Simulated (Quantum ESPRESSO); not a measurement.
# The valence band of MgSe as photoemission sees it, part 11 of 18

Wanted: projected DOS of MgSe, weighted into photoemission and X-ray emission spectra, at several levels of theory.

Quantum ESPRESSO 7.5; DFT, PBEsol, plane waves, ultrasoft GBRV pseudopotentials, scalar-relativistic (the session's first sound run).

So far. Step 6 (With spin–orbit coupling: self-consistent run): The run ends at a pressure of 0.06 GPa. Step 10 (Another volume: self-consistent run): The run ends at a pressure of 2.83 GPa.

The database entry behind the starting cell differs from later determinations by our own check (0.1 to 0.3 % short, probably kX units), so it need not match the best structure at ambient conditions.

### 12. Projected DOS and spectra

projwfc.x splits the states by atom and shell, which the spectra need, since each shell has its own cross section.

The input, projwfc.in:

```
&projwfc
  prefix = 'pes'
  outdir = './tmp'
  filpdos = 'pes'
  ngauss = 0
  degauss = 0.00735
  DeltaE = 0.05
  Emin = -28.83
  Emax = 19.17
/
```

Started as:

```bash
> OMP_NUM_THREADS=1 mpirun -n 4 projwfc.x -nk 4 -in projwfc.in > projwfc.out
```

What it wrote:

```text
[banner, memory and clock lines left out]
Program PROJWFC v.7.5 starts

          URL

     ./tmp/pes.save/

     IMPORTANT: XC functional enforced from input :
     Exchange-correlation= PBESOL
                           (   1   4  10   8   0   0   0)
     Any further DFT definition will be discarded
     Please, verify this is what you really want

     G-vector sticks info

     Gaussian broadening (read from input): ngauss,degauss=   0    0.007350

     Calling projwave ....

  Problem Sizes
  natomwfc =            9
  nbnd     =           16
  nkstot   =          104
  npwx     =         1139
  nkb      =           37

     Atomic states used for projection
     (read from pseudopotential files):

     state #   1: atom   1 (Se ), wfc  1 (l=0 m= 1)
     state #   2: atom   1 (Se ), wfc  2 (l=1 m= 1)
     state #   3: atom   1 (Se ), wfc  2 (l=1 m= 2)
     state #   4: atom   1 (Se ), wfc  2 (l=1 m= 3)
     state #   5: atom   2 (Mg ), wfc  1 (l=0 m= 1)
     state #   6: atom   2 (Mg ), wfc  2 (l=1 m= 1)
     state #   7: atom   2 (Mg ), wfc  2 (l=1 m= 2)
     state #   8: atom   2 (Mg ), wfc  2 (l=1 m= 3)
     state #   9: atom   2 (Mg ), wfc  3 (l=0 m= 1)

 k =   0.0000000000  0.0000000000  0.0000000000
==== e(   1) =   -68.31223 eV ====
     psi = 0.996*[#   5]+0.003*[#   9]
    |psi|^2 = 1.000
==== e(   2) =   -35.27000 eV ====
     psi = 0.333*[#   6]+0.333*[#   7]+0.333*[#   8]
    |psi|^2 = 1.000
==== e(   3) =   -35.27000 eV ====
     psi = 0.333*[#   6]+0.333*[#   7]+0.333*[#   8]
    |psi|^2 = 1.000
==== e(   4) =   -35.27000 eV ====
     psi = 0.333*[#   6]+0.333*[#   7]+0.333*[#   8]
    |psi|^2 = 1.000
==== e(   5) =    -6.60393 eV ====
     psi = 0.597*[#   1]+0.400*[#   9]+0.003*[#   5]
    |psi|^2 = 1.000
==== e(   6) =     6.60615 eV ====
     psi = 0.328*[#   2]+0.328*[#   3]+0.328*[#   4]
    |psi|^2 = 0.985
==== e(   7) =     6.60615 eV ====
     psi = 0.328*[#   2]+0.328*[#   3]+0.328*[#   4]
    |psi|^2 = 0.985
==== e(   8) =     6.60615 eV ====
     psi = 0.328*[#   2]+0.328*[#   3]+0.328*[#   4]
    |psi|^2 = 0.985
==== e(   9) =     9.38274 eV ====
     psi = 0.596*[#   9]+0.402*[#   1]
    |psi|^2 = 0.999
==== e(  10) =    13.93231 eV ====

    |psi|^2 = 0.000
==== e(  11) =    13.93231 eV ====

    |psi|^2 = 0.000
==== e(  12) =    13.93231 eV ====

    |psi|^2 = 0.000
==== e(  13) =    16.64576 eV ====

    |psi|^2 = 0.000
==== e(  14) =    16.64576 eV ====

    |psi|^2 = 0.000
==== e(  15) =    17.44207 eV ====

    |psi|^2 = 0.000
==== e(  16) =    18.07570 eV ====
     psi = 0.004*[#   2]+0.004*[#   3]+0.004*[#   4]
    |psi|^2 = 0.013

 k =   0.0505076272  0.0505076272 -0.0505076272
[...]
psi = 0.996*[#   5]+0.003*[#   9]
[...]
psi = 0.333*[#   6]+0.333*[#   7]+0.333*[#   8]
[...]
psi = 0.333*[#   6]+0.333*[#   7]+0.333*[#   8]
[...]
psi = 0.333*[#   6]+0.333*[#   7]+0.333*[#   8]
[...]
psi = 0.606*[#   1]+0.390*[#   9]+0.003*[#   5]
[...]
psi = 0.292*[#   2]+0.292*[#   3]+0.292*[#   4]+0.054*[#   1]+0.053*[#   9]

[...]
psi = 0.328*[#   2]+0.328*[#   3]+0.328*[#   4]
[...]
psi = 0.328*[#   2]+0.328*[#   3]+0.328*[#   4]
[...]
psi = 0.550*[#   9]+0.339*[#   1]+0.033*[#   2]+0.033*[#   3]+0.033*[#   4]

[...]
psi = 0.003*[#   2]+0.003*[#   3]+0.003*[#   4]+0.002*[#   9]
[...]
psi = 0.003*[#   2]+0.003*[#   3]+0.003*[#   4]
[...]
psi = 0.002*[#   2]+0.002*[#   3]+0.002*[#   4]
[...]
k =   0.1010152545  0.1010152545 -0.1010152545
[...]
psi = 0.996*[#   5]+0.002*[#   9]
[...]
psi = 0.634*[#   1]+0.358*[#   9]+0.002*[#   5]+0.002*[#   2]+0.002*[#   3]
          +0.002*[#   4]
[...]
psi = 0.260*[#   2]+0.260*[#   3]+0.260*[#   4]+0.100*[#   1]+0.099*[#   9]
          +0.002*[#   5]
[...]
psi = 0.501*[#   9]+0.251*[#   1]+0.049*[#   2]+0.049*[#   3]+0.049*[#   4]

[...]
psi = 0.034*[#   9]+0.016*[#   2]+0.016*[#   3]+0.016*[#   4]+0.013*[#   1]

[...]
psi = 0.005*[#   9]+0.005*[#   2]+0.005*[#   3]+0.005*[#   4]+0.001*[#   1]

[...]
k =   0.1515228817  0.1515228817 -0.1515228817
[...]
psi = 0.995*[#   5]+0.001*[#   2]+0.001*[#   3]+0.001*[#   4]
[...]
psi = 0.684*[#   1]+0.304*[#   9]+0.003*[#   2]+0.003*[#   3]+0.003*[#   4]
          +0.002*[#   5]
[...]
psi = 0.247*[#   2]+0.247*[#   3]+0.247*[#   4]+0.126*[#   9]+0.112*[#   1]
          +0.003*[#   5]
[...]
psi = 0.405*[#   9]+0.160*[#   1]+0.036*[#   2]+0.036*[#   3]+0.036*[#   4]

[...]
psi = 0.149*[#   9]+0.042*[#   1]+0.039*[#   2]+0.039*[#   3]+0.039*[#   4]

[...]
psi = 0.013*[#   9]+0.006*[#   2]+0.006*[#   3]+0.006*[#   4]+0.002*[#   1]

[...]
k =   0.2020305089  0.2020305089 -0.2020305089
[...]
psi = 0.994*[#   5]+0.002*[#   2]+0.002*[#   3]+0.002*[#   4]
[...]
psi = 0.758*[#   1]+0.228*[#   9]+0.003*[#   2]+0.003*[#   3]+0.003*[#   4]

[...]
psi = 0.241*[#   2]+0.241*[#   3]+0.241*[#   4]+0.157*[#   9]+0.099*[#   1]
          +0.004*[#   5]
[...]
psi = 0.300*[#   9]+0.090*[#   1]+0.022*[#   2]+0.022*[#   3]+0.022*[#   4]

[...]
psi = 0.301*[#   9]+0.060*[#   2]+0.060*[#   3]+0.060*[#   4]+0.053*[#   1]

[...]
psi = 0.009*[#   9]+0.003*[#   2]+0.003*[#   3]+0.003*[#   4]
[...]
psi = 0.002*[#   9]
[...]
k =   0.2525381361  0.2525381361 -0.2525381361
[...]
psi = 0.992*[#   5]+0.002*[#   2]+0.002*[#   3]+0.002*[#   4]
[...]
+0.004*[#   5]
[...]
+0.002*[#   5]
[...]
k =   0.3030457634  0.3030457634 -0.3030457634
[...]
psi = 0.991*[#   5]+0.003*[#   2]+0.003*[#   3]+0.003*[#   4]
[...]
psi = 0.947*[#   1]+0.042*[#   9]
[...]
+0.004*[#   5]
[...]
+0.003*[#   5]
[...]
+0.001*[#   5]
[...]
k =  -0.3535533906 -0.3535533906  0.3535533906
[...]
psi = 0.990*[#   5]+0.003*[#   2]+0.003*[#   3]+0.003*[#   4]
[...]
psi = 0.990*[#   1]
[...]
psi = 0.008*[#   1]
[...]
k =   0.1010152545 -0.0000000000  0.0000000000
[...]
psi = 0.996*[#   5]+0.003*[#   9]
[...]
k =   0.1515228817  0.0505076272 -0.0505076272
[...]
psi = 0.996*[#   5]+0.002*[#   9]
[...]
+0.002*[#   4]
[...]
+0.002*[#   5]
[...]
psi = 0.001*[#   2]+0.001*[#   3]+0.001*[#   4]+0.001*[#   9]
[...]
psi = 0.004*[#   2]+0.004*[#   3]+0.004*[#   4]+0.002*[#   9]
[...]
k =   0.2020305089  0.1010152545 -0.1010152545
[...]
psi = 0.996*[#   5]
[...]
+0.002*[#   5]
[...]
+0.003*[#   5]
[...]
k =   0.2525381361  0.1515228817 -0.1515228817
[...]
psi = 0.995*[#   5]+0.002*[#   2]+0.002*[#   3]+0.002*[#   4]
[...]
+0.001*[#   5]
[...]
+0.003*[#   5]
[...]
psi = 0.009*[#   9]+0.002*[#   2]+0.002*[#   3]+0.002*[#   4]
[...]
psi = 0.006*[#   9]+0.002*[#   2]+0.002*[#   3]+0.002*[#   4]
[...]
k =   0.3030457634  0.2020305089 -0.2020305089
[...]
psi = 0.993*[#   5]+0.002*[#   2]+0.002*[#   3]+0.002*[#   4]
[...]
k =   0.3535533906  0.2525381361 -0.2525381361
[...]
psi = 0.991*[#   5]+0.003*[#   2]+0.003*[#   3]+0.003*[#   4]
[...]
psi = 0.322*[#   2]+0.322*[#   3]+0.322*[#   4]+0.003*[#   1]
[...]
k =  -0.3030457634 -0.4040610178  0.4040610178
[...]
psi = 0.990*[#   5]+0.003*[#   2]+0.003*[#   3]+0.003*[#   4]
[...]
psi = 0.983*[#   1]+0.005*[#   9]
[...]
k =  -0.2525381361 -0.3535533906  0.3535533906
[...]
psi = 0.970*[#   1]+0.018*[#   9]
[...]
psi = 0.996*[#   5]+0.001*[#   9]
[...]
psi = 0.002*[#   9]
[...]
psi = 0.996*[#   5]+0.002*[#   9]
[...]
psi = 0.996*[#   5]+0.002*[#   9]
[...]
psi = 0.001*[#   1]+0.001*[#   9]
[...]
psi = 0.996*[#   5]
[...]
psi = 0.001*[#   9]
[...]
psi = 0.007*[#   9]
[...]
psi = 0.001*[#   9]
[...]
psi = 0.004*[#   9]
[...]
psi = 0.001*[#   9]
[...]
psi = 0.002*[#   9]
[...]
psi = 0.002*[#   9]
[...]
psi = 0.008*[#   9]
[...]
psi = 0.005*[#   9]+0.001*[#   1]
[...]
psi = 0.009*[#   9]+0.007*[#   1]
[...]
psi = 0.001*[#   9]
[...]
psi = 0.004*[#   9]
[...]
psi = 0.001*[#   1]
[...]
psi = 0.997*[#   5]
[...]
psi = 0.998*[#   5]
[...]
psi = 0.001*[#   9]
[...]
psi = 0.997*[#   5]
[...]
psi = 0.006*[#   9]+0.001*[#   1]
[...]
psi = 0.996*[#   5]+0.001*[#   9]
[...]
psi = 0.973*[#   1]+0.021*[#   9]
[...]
psi = 0.323*[#   2]+0.323*[#   3]+0
[... cut ...]
2]+0.313*[#   3]+0.313*[#   4]+0.024*[#   9]+0.017*[#   1]

[...]
psi = 0.999*[#   5]
[...]
psi = 0.941*[#   1]+0.054*[#   9]
[...]
psi = 0.002*[#   9]
[...]
psi = 0.998*[#   5]+0.001*[#   9]
[...]
psi = 0.960*[#   1]+0.037*[#   9]
[...]
k =  -0.7071067812  0.0000000000  0.0000000000
[...]
psi = 0.999*[#   5]
[...]
psi = 0.943*[#   1]+0.055*[#   9]
[...]
psi = 0.925*[#   9]+0.053*[#   1]
[...]
k =   0.2020305089  0.1010152545  0.0000000000
[...]
psi = 0.996*[#   5]+0.001*[#   9]
[...]
k =   0.2525381361  0.1515228817 -0.0505076272
[...]
k =   0.3030457634  0.2020305089 -0.1010152545
[...]
+0.003*[#   5]
[...]
k =   0.3535533906  0.2525381361 -0.1515228817
[...]
+0.004*[#   5]
[...]
+0.001*[#   5]
[...]
k =  -0.3030457634 -0.4040610178  0.5050762723
[...]
+0.004*[#   5]
[...]
+0.001*[#   5]
[...]
+0.003*[#   5]
[...]
k =  -0.2525381361 -0.3535533906  0.4545686450
[...]
psi = 0.333*[#   6]+0.333*[#   7]+0.333*[#   8]
[...]
psi = 0.987*[#   1]+0.001*[#   2]+0.001*[#   3]+0.001*[#   4]
[...]
psi = 0.273*[#   9]+0.240*[#   2]+0.240*[#   3]+0.240*[#   4]+0.004*[#   5]

[...]
psi = 0.316*[#   2]+0.316*[#   3]+0.316*[#   4]+0.006*[#   1]
[...]
psi = 0.324*[#   2]+0.324*[#   3]+0.324*[#   4]+0.004*[#   9]
[...]
psi = 0.008*[#   2]+0.008*[#   3]+0.008*[#   4]+0.005*[#   1]
[...]
psi = 0.243*[#   9]+0.029*[#   2]+0.029*[#   3]+0.029*[#   4]+0.002*[#   5]

[...]
psi = 0.004*[#   2]+0.004*[#   3]+0.004*[#   4]
[...]
psi = 0.431*[#   9]+0.059*[#   2]+0.059*[#   3]+0.059*[#   4]+0.003*[#   5]

[...]
psi = 0.008*[#   9]+0.002*[#   2]+0.002*[#   3]+0.002*[#   4]
[...]
psi = 0.018*[#   9]+0.004*[#   2]+0.004*[#   3]+0.004*[#   4]
[...]
k =   0.3030457634  0.1010152545  0.0000000000
[...]
psi = 0.996*[#   5]+0.001*[#   2]+0.001*[#   3]+0.001*[#   4]
[...]
psi = 0.333*[#   6]+0.333*[#   7]+0.333*[#   8]
[...]
psi = 0.333*[#   6]+0.333*[#   7]+0.333*[#   8]
[...]
psi = 0.333*[#   6]+0.333*[#   7]+0.333*[#   8]
[...]
psi = 0.719*[#   1]+0.262*[#   9]+0.005*[#   2]+0.005*[#   3]+0.005*[#   4]
          +0.001*[#   5]
    |psi|^2 = 0.999
==== e(   6) =     3.88084 eV ====
     psi = 0.240*[#   2]+0.240*[#   3]+0.240*[#   4]+0.144*[#   9]+0.124*[#   1]
          +0.003*[#   5]
    |psi|^2 = 0.992
==== e(   7) =     5.50658 eV ====
     psi = 0.319*[#   2]+0.319*[#   3]+0.319*[#   4]
    |psi|^2 = 0.957
==== e(   8) =     5.90082 eV ====
     psi = 0.322*[#   2]+0.322*[#   3]+0.322*[#   4]+0.002*[#   1]
    |psi|^2 = 0.970
==== e(   9) =    11.46398 eV ====
     psi = 0.468*[#   9]+0.119*[#   1]+0.062*[#   2]+0.062*[#   3]+0.062*[#   4]

    |psi|^2 = 0.772
==== e(  10) =    12.19788 eV ====
     psi = 0.004*[#   2]+0.004*[#   3]+0.004*[#   4]
    |psi|^2 = 0.012
==== e(  11) =    13.27681 eV ====
     psi = 0.066*[#   9]+0.023*[#   1]+0.013*[#   2]+0.013*[#   3]+0.013*[#   4]

    |psi|^2 = 0.127
==== e(  12) =    15.49311 eV ====
     psi = 0.041*[#   9]+0.013*[#   2]+0.013*[#   3]+0.013*[#   4]+0.009*[#   1]

    |psi|^2 = 0.090
==== e(  13) =    15.73795 eV ====
     psi = 0.008*[#   2]+0.008*[#   3]+0.008*[#   4]
    |psi|^
```

Run time: 1 s. Hardware: 4 MPI ranks of Arm Neoverse V2, shared host; 3.9 s of CPU time.

This step gave:

```yaml
gap_from_the_dos_mesh: 1.829 eV
share_of_occupied_states_in_no_projected_shell: 0.0201 of the occupied states in the window
```

Side by side:

| quantity | this run | base run | difference |
| --- | --- | --- | --- |
| gap from the DOS mesh (eV) | 1.829 | 1.767 | 0.0620 |

One result that differs is the gap from the DOS mesh, 1.83 eV against 1.77 eV.

(Part 11 of 18 ends here.)

[Logs are printed without paths, hosts, clocks, repeated set-up lines and the standing remarks that a program may print on its own settings, such as how far it seeks lower states.]

[Hosts, paths, dates, database ids (printed as entryN), source tags and the programs' standing remarks are cut or masked in the printed files.]

[Maps of the electrostatic potential energy from the unnamed code leave out the sawtooth potential of an applied field or a dipole correction, so their vacuum need not be flat; work functions include it.]

[Peak lists hold at most the 14 tallest peaks of each spectrum; further lines can be left out.]
